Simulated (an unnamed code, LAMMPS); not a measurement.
# Amorphous ZrO2 (84 atoms): where an added charge goes: runs compared

Aim: add and remove one electron in amorphous ZrO2 (84 atoms), with atoms held and relaxed, and read trapping energy and localisation.

Computed with the unnamed code: Kohn-Sham DFT, PBE, PAW (set soft_2), plane waves.

### Step 1. The cell as built

The cell holds 84 atoms: 28 Zr and 56 O. Its edges and angles: a = 10.328 Å, b = 10.328 Å, c = 10.328 Å, α = 90.0°, β = 90.0°, γ = 90.0°. 84 atoms (28 Zr, 56 O) placed at random at 5.2 g/cm³, melted at 5000 K for 10 ps at fixed volume with the Morse and Coulomb pair potential with partial charges (Pedone, Malavasi, Menziani, Cormack and Segre, J. Phys. Chem. B 110, 11780 (2006)). Quenched from 5000 K to 300 K at 50 K/ps and fixed volume, held 5 ps, then minimised at fixed cell.

Limits known from the start: The quench rate of 50 K/ps is orders of magnitude faster than experiment, which tends to freeze in extra defects. The starting topology of bonds comes from the classical model, and needn't be the one that DFT or experiment would give. Only the Γ point is sampled, in a cell whose shortest periodic width is 10 Å.

### Step 2. The reference run

The reference is a single point at the end of the relaxation.

The charged cells start from the geometry of this run, on a uniform background, with spin and a narrow Fermi–Dirac smearing.

Its input, with most atom lines left out:

```yaml
crystal:
  lattice:
    - [10.3283, 0.0, 0.0]
    - [0.0, 10.3283, 0.0]
    - [0.0, 0.0, 10.3283]
  atoms:
    - { symbol: Zr, position: [0.82325, 0.6182, 0.72736] }
    - { symbol: Zr, position: [0.80195, 0.29292, 0.74248] }
    - { symbol: Zr, position: [0.39843, 0.14975, 0.76799] }
    - { symbol: Zr, position: [0.23293, 0.70465, 0.91041] }
    - { symbol: Zr, position: [0.01044, 0.47862, 0.14419] }
    - { symbol: Zr, position: [0.48567, 0.16248, 0.1405] }
    - { symbol: Zr, position: [0.73273, 0.96066, 0.28356] }
    [... atom lines 8 to 84 left out ...]
kpoints:
  mp_grid: { grid: [1, 1, 1] }
hamiltonian:
  xc: pbe
scf:
  occupations: { method: fixed }
output:
  forces: true
  stress: true
  populations: true
  dos:
    method: { smearing: { sigma: 0.15 } }
    de: 0.1
    projected: { site_lists: { O: [O], Zr: [Zr] } }
  eigenvalues: true
  write_density: true
  write_potential: true
  volumetric_format: npy
  elf: true
```

```
free energy per atom   : -1774.5141 eV/atom
r.m.s. force component : 0.00816 eV/Å
pressure               : -3.034 GPa
```

Filled and empty levels are parted by 3.65 eV (at Γ alone); a semilocal functional tends to put such gaps too low. In a disordered cell it changes from sample to sample, and tail or defect levels can set it.

### Step 3. The runs

Each row is one run, on 4 threads of Intel Xeon 6975P-C (Granite Rapids), shared host. The free energy is the program's total, comparable only between runs with the same functional, potentials and atoms; between charge states it hangs on the program's zero of potential.

```csv
run,atoms,outcome,"ionic steps, all passes",free energy (eV),time,host memory (GiB)
Single point at the start,84,converged,-,-149057.367,9.1 s,1.5
Relaxation,84,converged,8,-149059.183,44 s,1.5
Single point at the relaxed geometry,84,converged,-,-149059.183,14 s,1.6
"An extra electron, atoms held",84,converged,-,-149046.738,29 s,2.6
"An extra electron, atoms relaxed",84,converged,9,-149047.093,1.9 min,2.6
"An extra electron, levels at the relaxed geometry",84,converged,-,-149047.093,27 s,2.7
Neutral at the geometry of the electron,84,converged,-,-149058.556,12 s,1.6
"An extra hole, atoms held",84,converged,-,-149067.922,48 s,2.6
"An extra hole, atoms relaxed",84,converged,13,-149068.050,3.8 min,2.6
"An extra hole, levels at the relaxed geometry",84,converged,-,-149068.050,35 s,2.6
Neutral at the geometry of the hole,84,converged,-,-149058.677,13 s,1.6
```

The surroundings of Zr21, which holds the most spin of the extra electron after relaxation, nearest first, numbered as they follow in the input and with coordinates relative to it.

```
atom      x      y      z  distance (Å)  Löwdin charge (e)  moment (μB)
Zr21   0.00   0.00   0.00          0.00               1.28         0.12
 O48   0.02   2.05   0.15          2.05              -0.63         0.01
 O71  -0.21   0.13  -2.05          2.07              -0.67         0.01
 O38  -2.08  -0.08   0.34          2.11              -0.66         0.00
 O75   2.15   0.24  -0.28          2.18              -0.70         0.00
 O61  -0.44  -2.14  -0.67          2.28              -0.63         0.02
 O65   0.55   0.49   2.18          2.30              -0.68         0.00
Zr27   1.45   2.37   1.69          3.25               1.43         0.01
```

The surroundings of O63, which holds the most spin of the extra hole after relaxation, nearest first, numbered as they follow in the input and with coordinates relative to it.

| atom | x | y | z | distance (Å) | Löwdin charge (e) | moment (μB) |
| --- | --- | --- | --- | --- | --- | --- |
| O63 | 0.00 | 0.00 | 0.00 | 0.00 | -0.55 | 0.47 |
| Zr8 | 1.56 | -0.88 | -1.27 | 2.20 | 1.49 | 0.00 |
| Zr4 | -1.39 | 1.68 | -0.39 | 2.21 | 1.47 | -0.01 |
| Zr24 | -0.67 | -1.71 | 1.24 | 2.21 | 1.45 | 0.00 |
| O39 | -0.27 | -2.20 | -0.90 | 2.39 | -0.72 | 0.12 |
| O45 | 2.42 | 0.24 | 0.73 | 2.54 | -0.65 | 0.11 |
| O53 | -0.21 | 2.15 | 1.38 | 2.56 | -0.69 | 0.09 |
| O47 | -2.11 | 0.43 | -1.84 | 2.84 | -0.66 | 0.05 |
| O69 | -2.55 | -1.40 | 0.38 | 2.94 | -0.66 | 0.01 |
| O61 | 1.44 | 0.51 | -2.64 | 3.06 | -0.65 | 0.01 |
| O84 | 1.41 | -2.09 | 1.75 | 3.07 | -0.67 | 0.00 |

### Step 4. Energies and spread of the extra charge

Energies are differences within one cell and functional; the shift is the gain plus the neutral cell's energy at the new geometry, that is how much cheaper the vertical process becomes there. The spread is the participation number of the site moments (1/Σw², over the spin inside atomic spheres), with the atom that holds the largest share and the spin that the spheres hold in all.

| carrier | charged less neutral, atoms held (eV) | gain on relaxing (eV) | neutral cell at that geometry, less the reference (eV) | shift of the vertical energy (eV) | spread, atoms held | spread, relaxed |
| --- | --- | --- | --- | --- | --- | --- |
| electron | 12.445 | 0.355 | 0.627 | 0.982 | 20; Zr21 13 % of 0.42 μB | 6; Zr21 33 % of 0.37 μB |
| hole | -8.739 | 0.128 | 0.506 | 0.634 | 26; O63 10 % of 1.00 μB | 4; O63 47 % of 0.99 μB |

### Step 5. Findings

The extra electron gains 0.35 eV as the atoms relax, and its spin goes from about 20 to 6 atoms: the atoms trap it, with the largest share on Zr21. With the atoms held, the spheres hold only 0.42 of the 1.00 μB, so the spread is read from a small part of the spin. The extra hole gains 0.13 eV as the atoms relax, and its spin goes from about 26 to 4 atoms: the atoms trap it, with the largest share on O63. The O63–O45 distance goes from 2.68 to 2.54 Å. Adding the two vertical energies gives 3.71 eV, against a gap of 3.65 eV in the neutral cell. The zero of the potential cancels in this sum; the excess isn't taken apart here: charging of a small cell, filling of bands on a coarse mesh and the attraction to the background can all enter.

**Limits.** Single energies of charged cells hang on the program's zero of potential. In the spin-polarised runs the search for a state of lower energy was switched off. No distortion was seeded, so a trapped state behind a barrier can't be found. Local and semilocal functionals favour spread-out charges, so trapping can be missed. The stress is far from hydrostatic: its diagonal is -5.0, -2.4, -1.6 GPa, compression counted positive. The pressure of -3.0 GPa means that a free cell would contract at this level. Charged cells carry a uniform background, with no correction for images.

The DFT runs together took 9.6 min of wall time.

[Logs are printed without paths, hosts, clocks, repeated set-up lines and the standing remarks that a program may print on its own settings, such as how far it seeks lower states.]

[Hosts, paths, dates, database ids (printed as entryN), source tags and the programs' standing remarks are cut or masked in the printed files.]
